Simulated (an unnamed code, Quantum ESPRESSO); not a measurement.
# InAs (Fm-3m): zone-centre phonons, part 2 of 2

Wanted: the vibrations of InAs (Fm-3m) at Γ, by two programs.

Quantum ESPRESSO 7.5; DFT LDA, scalar-relativistic, plane waves, PseudoDojo stringent norm-conserving pseudopotentials.

So far. Step 2 (A first look): No gap opens on this mesh, so smearing is kept; the start stands at -5.2 GPa. Step 4 (Self-consistent run for the response): The cell stands at -0.16 GPa, close enough for phonons. The relaxed cell has a = 5.602 Å (conventional setting).

### Step 5. Linear response at Γ

At q = 0 one unit cell holds all displacements; symmetry groups them into irreducible representations that are solved one by one. With smeared occupations no response to a homogeneous field can be asked.

File ph.in:

```
phonons
&inputph
   prefix = 'x'
   outdir = './tmp'
   fildyn = 'g.dyn'
   tr2_ph = 1.0d-18
   alpha_mix(1) = 0.4
   nmix_ph = 8
/
0.000000000000 0.000000000000 0.000000000000
```

The run is started by

```sh
OMP_NUM_THREADS=1 mpirun -n 4 ph.x -nk 4 -in ph.in > ph.out
```

Output:

```text
[banners, grids, parts of the stress and lines that vanish by symmetry left out]
[banner, memory and clock lines left out]
Program PHONON v.7.5

     ./tmp/x.save/

     IMPORTANT: XC functional enforced from input :
     Exchange-correlation= PW
                           (   1   4   0   0   0   0   0)
     Any further DFT definition will be discarded
     Please, verify this is what you really want

     G-vector sticks info

     Check: negative core charge=   -0.000032
     Reading collected, re-writing distributed wavefunctions in ./tmp/

     Number and degeneracy of irreps per q-point
       N         xq(1)         xq(2)         xq(3)   N irreps
       1   0.000000000   0.000000000   0.000000000       2
        3   3

     Calculation of q =    0.0000000   0.0000000   0.0000000

     phonons

     bravais-lattice index     =            2
     lattice parameter (alat)  =      10.5855  a.u.
     unit-cell volume          =     296.5328 (a.u.)^3
     number of atoms/cell      =            2
     number of atomic types    =            2
     kinetic-energy cut-off    =     100.0000  Ry
     charge density cut-off    =     400.0000  Ry
     convergence threshold     =      1.0E-18
     beta                      =       0.4000
     number of iterations used =            8
     Exchange-correlation= PW
                           (   1   4   0   0   0   0   0)

     celldm(1)=   10.58549  celldm(2)=    0.00000  celldm(3)=    0.00000
     celldm(4)=    0.00000  celldm(5)=    0.00000  celldm(6)=    0.00000

     crystal axes: (cart. coord. in units of alat)
               a(1) = ( -0.5000  0.0000  0.5000 )
               a(2) = (  0.0000  0.5000  0.5000 )
               a(3) = ( -0.5000  0.5000  0.0000 )

     reciprocal axes: (cart. coord. in units 2 pi/alat)
               b(1) = ( -1.0000 -1.0000  1.0000 )
               b(2) = (  1.0000  1.0000  1.0000 )
               b(3) = ( -1.0000  1.0000 -1.0000 )

     Atoms inside the unit cell:

     Cartesian axes

     site n.  atom      mass           positions (alat units)
        1  In    114.8180   tau(    1) = (   -0.50000    0.50000    0.50000  )
        2  As     74.9216   tau(    2) = (    0.00000    0.00000    0.00000  )

     Computing dynamical matrix for
                    q = (   0.0000000   0.0000000   0.0000000 )

     49 Sym.Ops. (with q -> -q+G )

     G cutoff = 1135.3298  (  39957 G-vectors)     FFT grid: ( 48, 48, 48)

     number of k points=    72  Marzari-Vanderbilt smearing, width (Ry)=  0.0200
                       cart. coord. in units 2pi/alat
        k(    1) = (   0.0000000   0.0000000   0.0000000), wk =   0.0011574
        k(    2) = (  -0.0833333   0.0833333  -0.0833333), wk =   0.0092593
        k(    3) = (  -0.1666667   0.1666667  -0.1666667), wk =   0.0092593
        [... further k-points left out ...]

     PseudoPot. # 1 for In read from file:
     ./pseudo/In.upf
     Pseudo is Norm-conserving + core correction, Zval = 21.0
     Using radial grid of 1894 points,  6 beta functions with:
                l(1) =   0
                l(2) =   0
                l(3) =   1
                l(4) =   1
                l(5) =   2
                l(6) =   2

     PseudoPot. # 2 for As read from file:
     ./pseudo/As.upf
     Pseudo is Norm-conserving + core correction, Zval = 23.0
     Using radial grid of 1326 points,  6 beta functions with:
                l(1) =   0
                l(2) =   0
                l(3) =   1
                l(4) =   1
                l(5) =   2
                l(6) =   2

     Mode symmetry, O_h (m-3m)  point group:

     Atomic displacements:
     There are    2 irreducible representations

     Representation     1      3 modes -  To be done

     Representation     2      3 modes -  To be done

     Alpha used in Ewald sum =   2.8000

     Representation #   1 modes #   1   2   3

     Self-consistent Calculation
      iter #   1   av.it.:   9.8
      thresh= 1.000E-02 alpha_mix =  0.400 |ddv_scf|^2 =  1.453E-05
      iter #   2   av.it.:  14.0
      thresh= 3.811E-04 alpha_mix =  0.400 |ddv_scf|^2 =  5.385E-07
      iter #   3   av.it.:  14.4
      thresh= 7.338E-05 alpha_mix =  0.400 |ddv_scf|^2 =  3.148E-08
      iter #   4   av.it.:  14.7
      thresh= 1.774E-05 alpha_mix =  0.400 |ddv_scf|^2 =  1.858E-09
      iter #   5   av.it.:  15.1
      thresh= 4.311E-06 alpha_mix =  0.400 |ddv_scf|^2 =  1.159E-11
      iter #   6   av.it.:  15.6
      thresh= 3.404E-07 alpha_mix =  0.400 |ddv_scf|^2 =  1.205E-12
      iter #   7   av.it.:  15.8
      thresh= 1.098E-07 alpha_mix =  0.400 |ddv_scf|^2 =  2.651E-14
      iter #   8   av.it.:  16.0
      thresh= 1.628E-08 alpha_mix =  0.400 |ddv_scf|^2 =  1.899E-16
      iter #   9   av.it.:  15.4
      thresh= 1.378E-09 alpha_mix =  0.400 |ddv_scf|^2 =  2.356E-17
      iter #  10   av.it.:  16.0
      thresh= 4.854E-10 alpha_mix =  0.400 |ddv_scf|^2 =  5.566E-19

     End of self-consistent calculation

     Convergence has been achieved

     Representation #   2 modes #   4   5   6

     Self-consistent Calculation
      iter #   1   av.it.:   8.8
      thresh= 1.000E-02 alpha_mix =  0.400 |ddv_scf|^2 =  7.116E-06
      iter #   2   av.it.:  13.6
      thresh= 2.668E-04 alpha_mix =  0.400 |ddv_scf|^2 =  2.426E-07
      iter #   3   av.it.:  14.0
      thresh= 4.925E-05 alpha_mix =  0.400 |ddv_scf|^2 =  7.043E-09
      iter #   4   av.it.:  14.5
      thresh= 8.392E-06 alpha_mix =  0.400 |ddv_scf|^2 =  5.332E-10
      iter #   5   av.it.:  15.1
      thresh= 2.309E-06 alpha_mix =  0.400 |ddv_scf|^2 =  1.928E-12
      iter #   6   av.it.:  15.0
      thresh= 1.389E-07 alpha_mix =  0.400 |ddv_scf|^2 =  3.114E-13
      iter #   7   av.it.:  15.6
      thresh= 5.580E-08 alpha_mix =  0.400 |ddv_scf|^2 =  5.325E-15
      iter #   8   av.it.:  15.9
      thresh= 7.297E-09 alpha_mix =  0.400 |ddv_scf|^2 =  2.259E-17
      iter #   9   av.it.:  14.8
      thresh= 4.753E-10 alpha_mix =  0.400 |ddv_scf|^2 =  4.092E-18
      iter #  10   av.it.:  15.7
      thresh= 2.023E-10 alpha_mix =  0.400 |ddv_scf|^2 =  5.265E-20

     End of self-consistent calculation

     Convergence has been achieved

     Number of q in the star =    1
     List of q in the star:
          1   0.000000000   0.000000000   0.000000000

     Diagonalizing the dynamical matrix

     q = (    0.000000000   0.000000000   0.000000000 )

 **************************************************************************
     freq (    1) =       0.165171 [THz] =       5.509504 [cm-1]
     freq (    2) =       0.165171 [THz] =       5.509504 [cm-1]
     freq (    3) =       0.165171 [THz] =       5.509504 [cm-1]
     freq (    4) =       3.807702 [THz] =     127.011254 [cm-1]
     freq (    5) =       3.807702 [THz] =     127.011254 [cm-1]
     freq (    6) =       3.807702 [THz] =     127.011254 [cm-1]
 **************************************************************************

     Mode symmetry, O_h (m-3m)  point group:

     freq (   1-   3) =          5.5  [cm-1]   --> T_1u G_15  G_4- I
     freq (   4-   6) =        127.0  [cm-1]   --> T_1u G_15  G_4- I
```

Numbers from this step:

```
largest acoustic frequency at the zone centre before the sum rule : 5.51 cm⁻¹
highest optical zone-centre mode (no LO-TO term)                  : 127.0 cm⁻¹
lowest optical zone-centre mode                                   : 127.0 cm⁻¹
```

The acoustic modes at Γ come out as far as 5.5 cm⁻¹ from zero, where they should vanish, a small numerical error.

### Step 6. Zone-centre analysis

A rigid shift of the crystal must cost nothing, but grids and finite bases break this; the acoustic sum rule is imposed before the matrix is diagonalised again.

File dynmat.in:

```
&input
   fildyn = 'g.dyn'
   asr = 'simple'
   fileig = 'dynmat.eig'
/
```

The run is started by

```sh
dynmat.x -in dynmat.in > dynmat.out
```

Output:

```text
[banner, memory and clock lines left out]
Program DYNMAT v.7.5

     Reading Dynamical Matrix from file g.dyn
     ...Force constants read
     ...epsilon and Z* not read (not found on file)
     A direction for q was not specified:TO-LO splitting will be absent

     Polarizability (A^3 units)
     multiply by 1.000000 for Clausius-Mossotti correction
         0.000000    0.000000    0.000000
         0.000000    0.000000    0.000000
         0.000000    0.000000    0.000000

     IR activities are in (D/A)^2/amu units

# mode   [cm-1]    [THz]      IR
    1      0.00    0.0000    0.0000
    2      0.00    0.0000    0.0000
    3      0.00    0.0000    0.0000
    4    126.83    3.8023    0.0000
    5    126.83    3.8023    0.0000
    6    126.83    3.8023    0.0000
```

This step gave:

```
highest optical zone-centre mode (no LO-TO term) : 126.8 cm⁻¹
lowest optical zone-centre mode                  : 126.8 cm⁻¹
```

Unit eigenvectors of the mass-weighted matrix after the sum rule; no LO-TO term. Modes at Γ, with each element's share of the kinetic energy:

| mode | frequency (cm⁻¹) | symmetry | In % | As % |
| --- | --- | --- | --- | --- |
| 1 | 0.0 | acoustic | 61 | 39 |
| 2 | 0.0 | acoustic | 61 | 39 |
| 3 | 0.0 | acoustic | 61 | 39 |
| 4 | 126.8 | T1u | 39 | 61 |
| 5 | 126.8 | T1u | 39 | 61 |
| 6 | 126.8 | T1u | 39 | 61 |

Displacements in mode 6 (126.8 cm⁻¹), the largest set to 1:
```
In1 -0.65  0.00  0.00
As2  1.00  0.00  0.00
```

The rule moves no optical mode by more than 0.2 cm⁻¹.

### Step 7. Sum rules set otherwise: a sum rule for molecules or wires on a crystal

This rule also removes rotations, which suits wires and not a crystal; it is tried to see the harm.

File dynmat.in:

```
&input
   fildyn = 'g.dyn'
   asr = 'one-dim'
   fileig = 'dynmat.eig'
/
```

The run is started by

```sh
dynmat.x -in dynmat.in > dynmat.out
```

Output:

```text
[banner, memory and clock lines left out]
Program DYNMAT v.7.5

     Reading Dynamical Matrix from file g.dyn
     ...Force constants read
     ...epsilon and Z* not read (not found on file)
asr rotation axis in 1D system=    3
     Acoustic Sum Rule: || Z*(ASR) - Z*(orig)|| =    0.000000E+00
     Acoustic Sum Rule: ||dyn(ASR) - dyn(orig)||=    1.106160E-01
     A direction for q was not specified:TO-LO splitting will be absent

     Polarizability (A^3 units)
     multiply by 1.000000 for Clausius-Mossotti correction
         0.000000    0.000000    0.000000
         0.000000    0.000000    0.000000
         0.000000    0.000000    0.000000

     IR activities are in (D/A)^2/amu units

# mode   [cm-1]    [THz]      IR
    1     -0.00   -0.0000    0.0000
    2     -0.00   -0.0000    0.0000
    3      0.00    0.0000    0.0000
    4      0.00    0.0000    0.0000
    5    126.96    3.8060    0.0000
    6    126.96    3.8060    0.0000
```

The run ended normally, but on settings that are not sound.

The fault: a sum rule for molecules or wires on a crystal; 1 optical mode is projected out to zero frequency, as if it were a rotation.

For a crystal the rule has to be 'simple' or 'crystal'.

Zone-centre frequencies as printed; negative means imaginary. Modes:

| mode | frequency (cm⁻¹) |
| --- | --- |
| 1 | 0 |
| 2 | 0 |
| 3 | 0 |
| 4 | 0 |
| 5 | 127 |
| 6 | 127 |

### Step 8. Sum rules set otherwise (asr no)

Without the rule the raw error of the acoustic modes shows.

File dynmat.in:

```
&input
   fildyn = 'g.dyn'
   asr = 'no'
   fileig = 'dynmat.eig'
/
```

The run is started by

```sh
dynmat.x -in dynmat.in > dynmat.out
```

Output:

```text
[banner, memory and clock lines left out]
Program DYNMAT v.7.5

     Reading Dynamical Matrix from file g.dyn
     ...Force constants read
     ...epsilon and Z* not read (not found on file)
     A direction for q was not specified:TO-LO splitting will be absent

     Polarizability (A^3 units)
     multiply by 1.000000 for Clausius-Mossotti correction
         0.000000    0.000000    0.000000
         0.000000    0.000000    0.000000
         0.000000    0.000000    0.000000

     IR activities are in (D/A)^2/amu units

# mode   [cm-1]    [THz]      IR
    1      5.51    0.1652    0.0000
    2      5.51    0.1652    0.0000
    3      5.51    0.1652    0.0000
    4    127.01    3.8077    0.0000
    5    127.01    3.8077    0.0000
    6    127.01    3.8077    0.0000
```

Numbers from this step:

| Quantity | Value |
| --- | --- |
| highest optical zone-centre mode (no LO-TO term) | 127.0 cm⁻¹ |
| lowest optical zone-centre mode | 127.0 cm⁻¹ |

Zone-centre frequencies as printed; negative means imaginary. Modes:

| mode | frequency (cm⁻¹) |
| --- | --- |
| 1 | 5.51 |
| 2 | 5.51 |
| 3 | 5.51 |
| 4 | 127 |
| 5 | 127 |
| 6 | 127 |

Against the first rule no mode moves by more than 5.6 cm⁻¹.

### Step 9. A second program

The same cell goes through another code, with its own cutoff. The potentials differ. Its k mesh is centred on Γ.

This step: DFT LDA, scalar-relativistic, plane waves, norm-conserving pseudopotentials of its library (PseudoDojo's, some remade) (unnamed code).

File input.yaml:

```yaml
crystal:
  lattice:
    - [-2.8007995642, 0.0, 2.8007995642]
    - [0.0, 2.8007995642, 2.8007995642]
    - [-2.8007995642, 2.8007995642, 0.0]
  atoms:
    - { symbol: In, position: [0.5, 0.5, 0.5] }
    - { symbol: As, position: [0.0, 0.0, 0.0] }
kpoints:
  mp_grid: { grid: [12, 12, 12] }
hamiltonian:
  xc: lda
  pseudopotentials: { kind: nc, accuracy: standard }
scf:
  occupations: { method: cold, width: 0.27211 }
output:
  eigenvalues: true
phonons:
  method: dfpt
```

The run is started by

```sh
dft run input.yaml --threads 4 --pin off --max-ram 8192MiB --backend cpu --events-out ev --progress --plain --runs-dir out
```

Output:

```text
Engine: dft, aarch64-unknown-linux-gnu
Pseudopotentials: kind: nc
Pseudopotential: In, nc, valence charge 13, recommended cutoff 952.398519 eV (normal), In.nc.paw (PseudoDojo's, or run here from an input of PseudoDojo's; its table is named by hamiltonian.pseudopotentials.accuracy)
Pseudopotential: As, nc, valence charge 15, recommended cutoff 1088.45545 eV (normal), As.nc.paw (PseudoDojo's, or run here from an input of PseudoDojo's; its table is named by hamiltonian.pseudopotentials.accuracy)
Functional definition: SPW92
  exchange = slater_x
  correlation = pw_c
Crystal: 2 atoms, lattice volume = 43.942 Å³
Basis set: ecut = 1088.45545 eV, 3647 PW (Γ), exchange–correlation on 90×90×90 points (8 copies of the dense FFT grid, shifted against one another)
Bands: 18, of which v1, the nominal top of the filled ones, is band 14 counted from 1 (13 counted from 0)
Symmetry: 48 space group operations
k-points: 163 of 1728 (irreducible under 8 space group operations, time reversal used)
Non-local potential: In, projectors of the file, l = 0: 2, l = 1: 2, l = 2: 2
Non-local potential: As, projectors of the file, l = 0: 2, l = 1: 2, l = 2: 2
Initial density: superposition of atomic densities (chi_scale 0.1, normalization cell, long waves kept (reshape's long-wave potential 0.00 eV rms))
Initial wavefunctions: pseudopotential atomic-orbital guess
Functional: x = slater, c = lda
SCF iter   1: F=—  HF=-4686.632542 eV  |F-HF|=—  |Δ(HF+E_count)|=         —  Δρ=2.52e-2  dr2=1.69e-1  ethr=3.10e-3  ⟨swp⟩=5.0  Hψ=13880  notcnv=0
preconditioner: auto → Kerker (q_TF=auto, 2.531 Å⁻¹)  [metal: Δε(μ)=0.034 eV  Ē_g=14.933 eV  σ=0.272 eV  W_gap=0.09  n_scr=14 (ndim 8)  ℏωp=23.8 eV  f_vac=0.000  D(μ)=1.35/eV (n_scr^D=14)]
SCF iter   2: F=—  HF=-4686.586486 eV  |F-HF|=—  |Δ(HF+E_count)|=   4.61e-2  S|Δr|=    0.00e0  Δρ=1.41e-2  dr2=5.71e-2  ethr=6.05e-4  ⟨swp⟩=1.2  Hψ=4642  notcnv=0
SCF iter   3: F=—  HF=-4686.569144 eV  |F-HF|=—  |Δ(HF+E_count)|=   1.73e-2  S|Δr|=    0.00e0  Δρ=2.70e-3  dr2=1.90e-3  ethr=2.04e-4  ⟨swp⟩=2.2  Hψ=4853  notcnv=0
SCF iter   4: F=—  HF=-4686.568907 eV  |F-HF|=—  |Δ(HF+E_count)|=   2.37e-4  S|Δr|=    0.00e0  Δρ=8.54e-4  dr2=1.33e-4  ethr=6.77e-6  ⟨swp⟩=2.0  Hψ=5250  notcnv=0
SCF iter   5: F=—  HF=-4686.568869 eV  |F-HF|=—  |Δ(HF+E_count)|=   3.77e-5  S|Δr|=    0.00e0  Δρ=1.43e-4  dr2=7.03e-6  ethr=4.75e-7  ⟨swp⟩=2.2  Hψ=5261  notcnv=0
SCF iter   6: F=—  HF=-4686.568882 eV  |F-HF|=—  |Δ(HF+E_count)|=   1.29e-5  S|Δr|=    0.00e0  Δρ=3.81e-5  dr2=6.15e-7  ethr=2.51e-8  ⟨swp⟩=3.0  Hψ=5919  notcnv=0
SCF iter   7: F=—  HF=-4686.568983 eV  |F-HF|=—  |Δ(HF+E_count)|=   1.00e-4  S|Δr|=    0.00e0  Δρ=7.78e-6  dr2=3.29e-8  ethr=2.20e-9  ⟨swp⟩=2.5  Hψ=4699  notcnv=0
SCF iter   8: F=—  HF=-4686.568983 eV  |F-HF|=—  |Δ(HF+E_count)|=  7.09e-10  S|Δr|=    0.00e0  Δρ=1.64e-6  dr2=8.73e-10  ethr=1.18e-10  ⟨swp⟩=3.0  Hψ=5788  notcnv=0
SCF iter   9: F=—  HF=-4686.568983 eV  |F-HF|=—  |Δ(HF+E_count)|=  2.39e-10  S|Δr|=    0.00e0  Δρ=2.70e-7  dr2=1.94e-11  ethr=3.12e-12  ⟨swp⟩=2.9  Hψ=5785  notcnv=0
SCF iter  10: F=-4686.568983 eV  HF=-4686.568983 eV  |F-HF|=1.82e-12  |Δ(HF+E_count)|=  1.46e-11  S|Δr|=    0.00e0  Δρ=2.98e-8  dr2=1.66e-13  ethr=1.00e-12  ⟨swp⟩=11.2  Hψ=19808  notcnv=0
SCF 1 converged in 10 iterations: F = -4686.568983 eV  dr2 = 1.66e-13
DFPT response loops at Γ: preconditioner auto → Kerker (q_TF=auto, 2.531 Å⁻¹) (partly filled bands, converged f_vac=0.000); β = 1.00, the filter's whole step (`scf.mixing.beta` (0.50) is not read by the response loops under this deck's `scf.mixing.preconditioner`; to damp them name `kerker` or `kerker_dos`, under which they read `scf.mixing.beta`, and type it under 1.00, their step now; both keys bind the ground state too); Broyden in place of MSR1
SCF converged after 10 iterations
Stability not checked: this state was not tested for a lower state beside it, because cold or Methfessel-Paxton smearing, or corrected tetrahedra, fill the levels in a way that the test cannot read (fill_not_monotonic; see scf.lower_state_search)
Free energy (F): -4686.568983 eV
Harris-Foulkes:  -4686.568983 eV  (|F-HF|=1.82e-12)
Internal energy: -4686.566018 eV  (E = F + TS)
E sigma→0 (E₀):  -4686.567994 eV
Entropy (-TS):   -0.002964 eV (-1.482 meV/atom)
Fermi energy:    11.003201 eV
--- Per-component energies (eV) ---
  E_band       = -227.621920
  E_kinetic    = 3205.796038
  E_local      = -3231.267270  (includes V_loc(G=0)·N_el)
  E_nonlocal   = -1786.299099
  E_hartree    = 1167.002617
  E_xc         = -1173.704611
  E_vxc        = -749.856809  (∫ρ·V_xc dr)
  E_ewald      = -2868.093692
  E_smearing   = -0.002964  (= −TS)
  E_closure    = -0.000000  (closes the sum)
  Σ components = -4686.568983   (vs F -4686.568983, Δ=0.00e0)
--- Band table (eV; the first three rows and the last of 163) ---
  k-point 0: bands = [... 10 lower, -1.6740, 10.7266, 10.7975, 10.7975, 10.7975, 18.3902, 18.3902, 18.3902]
  k-point 1: bands = [... 10 lower, -1.5908, 9.3702, 10.8122, 10.8122, 12.0158, 17.6001, 18.0055, 18.0055]
  k-point 2: bands = [... 10 lower, -1.3452, 7.9472, 10.8610, 10.8610, 12.9556, 16.8084, 16.9634, 16.9634]
  k-point 162: bands = [... 10 lower, 1.3520, 5.8542, 8.0153, 8.5558, 8.5558, 14.8452, 20.7549, 20.7549]
--- Phonons (Γ-DFPT): 2 representative perturbations + reference, on 163 of 1728 k-points (Σ response iterations 6) ---
  k mesh reduced under 8 symmetry operations, with k and −k counted as one. Each operation leaves every solved perturbation unchanged. A smaller set is not used because it would not reduce the number of displacements times k-points to solve
  ASR residual: 7.445e-5 → 0.000e0 eV/Å²; symmetrization residual: 2.471e-5 eV/Å²
  ASR residual per site (eV/Å²): 7.44e-5 2.96e-5
  Γ frequencies (cm⁻¹): 0.00 0.00 0.00 126.12 126.12 126.12
  non-analytic LO–TO correction: not included (Born effective charges unavailable; polar crystals: no LO–TO splitting at Γ)
```

Run time: 27 s. Hardware: 4 threads; peak memory 1.5 GiB.

This step gave:

| Property | Result |
| --- | --- |
| sum-rule residual before enforcement | 7.44e-5 eV/Å² |
| highest optical zone-centre mode (no LO-TO term) | 126.1 cm⁻¹ |
| lowest optical zone-centre mode | 126.1 cm⁻¹ |

### Step 10. The two compared: QE PseudoDojo stringent and the unnamed code, library NC

Worked out from the results:

| Quantity | Value |
| --- | --- |
| root-mean-square difference | 0.71 cm⁻¹ |
| largest difference | 0.71 cm⁻¹ |

Frequencies side by side, by row:

| q (reciprocal lattice) | mode | QE PseudoDojo stringent (cm⁻¹) | unnamed code, library NC (cm⁻¹) |
| --- | --- | --- | --- |
| 0 0 0 | 1 | 0 | 0 |
| 0 0 0 | 2 | 0 | 0 |
| 0 0 0 | 3 | 0 | 0 |
| 0 0 0 | 4 | 126.8 | 126.1 |
| 0 0 0 | 5 | 126.8 | 126.1 |
| 0 0 0 | 6 | 126.8 | 126.1 |

At the zone centre the largest difference (acoustic modes at Γ apart) is 0.6 % of the highest mode.

### Step 11. Outcome

```
space group after relaxation                                           : Fm-3m
volume per atom                                                        : 22.0 Å³
highest optical zone-centre mode (no LO-TO term)                       : 126.8 cm⁻¹
imaginary optical modes at the zone centre (no q mesh in this session) : none
largest difference from the unnamed code, library NC                             : 0.71 cm⁻¹
```

What this shows: At the LDA level the optical modes of InAs (Fm-3m) at the zone centre lie at 127 cm⁻¹. QE PseudoDojo stringent and the unnamed code, library NC agree to 0.71 cm⁻¹ (0.6 % of the highest mode compared) on all solved modes but the acoustic ones at Γ, without the LO-TO term. These are harmonic frequencies at zero temperature: anharmonic shifts and linewidths and thermal expansion are left out. In a metal the frequencies hang on the k mesh and the smearing, most of all near Kohn anomalies. The structure comes from a database and need not be the phase that is stable at ambient conditions.

[Host names and launcher messages were left out of these logs when they were recorded.]

[Logs are printed without paths, hosts, clocks, repeated set-up lines and the standing remarks that a program may print on its own settings, such as how far it seeks lower states.]

[Hosts, paths, dates, database ids (printed as entryN), source tags and the programs' standing remarks are cut or masked in the printed files.]
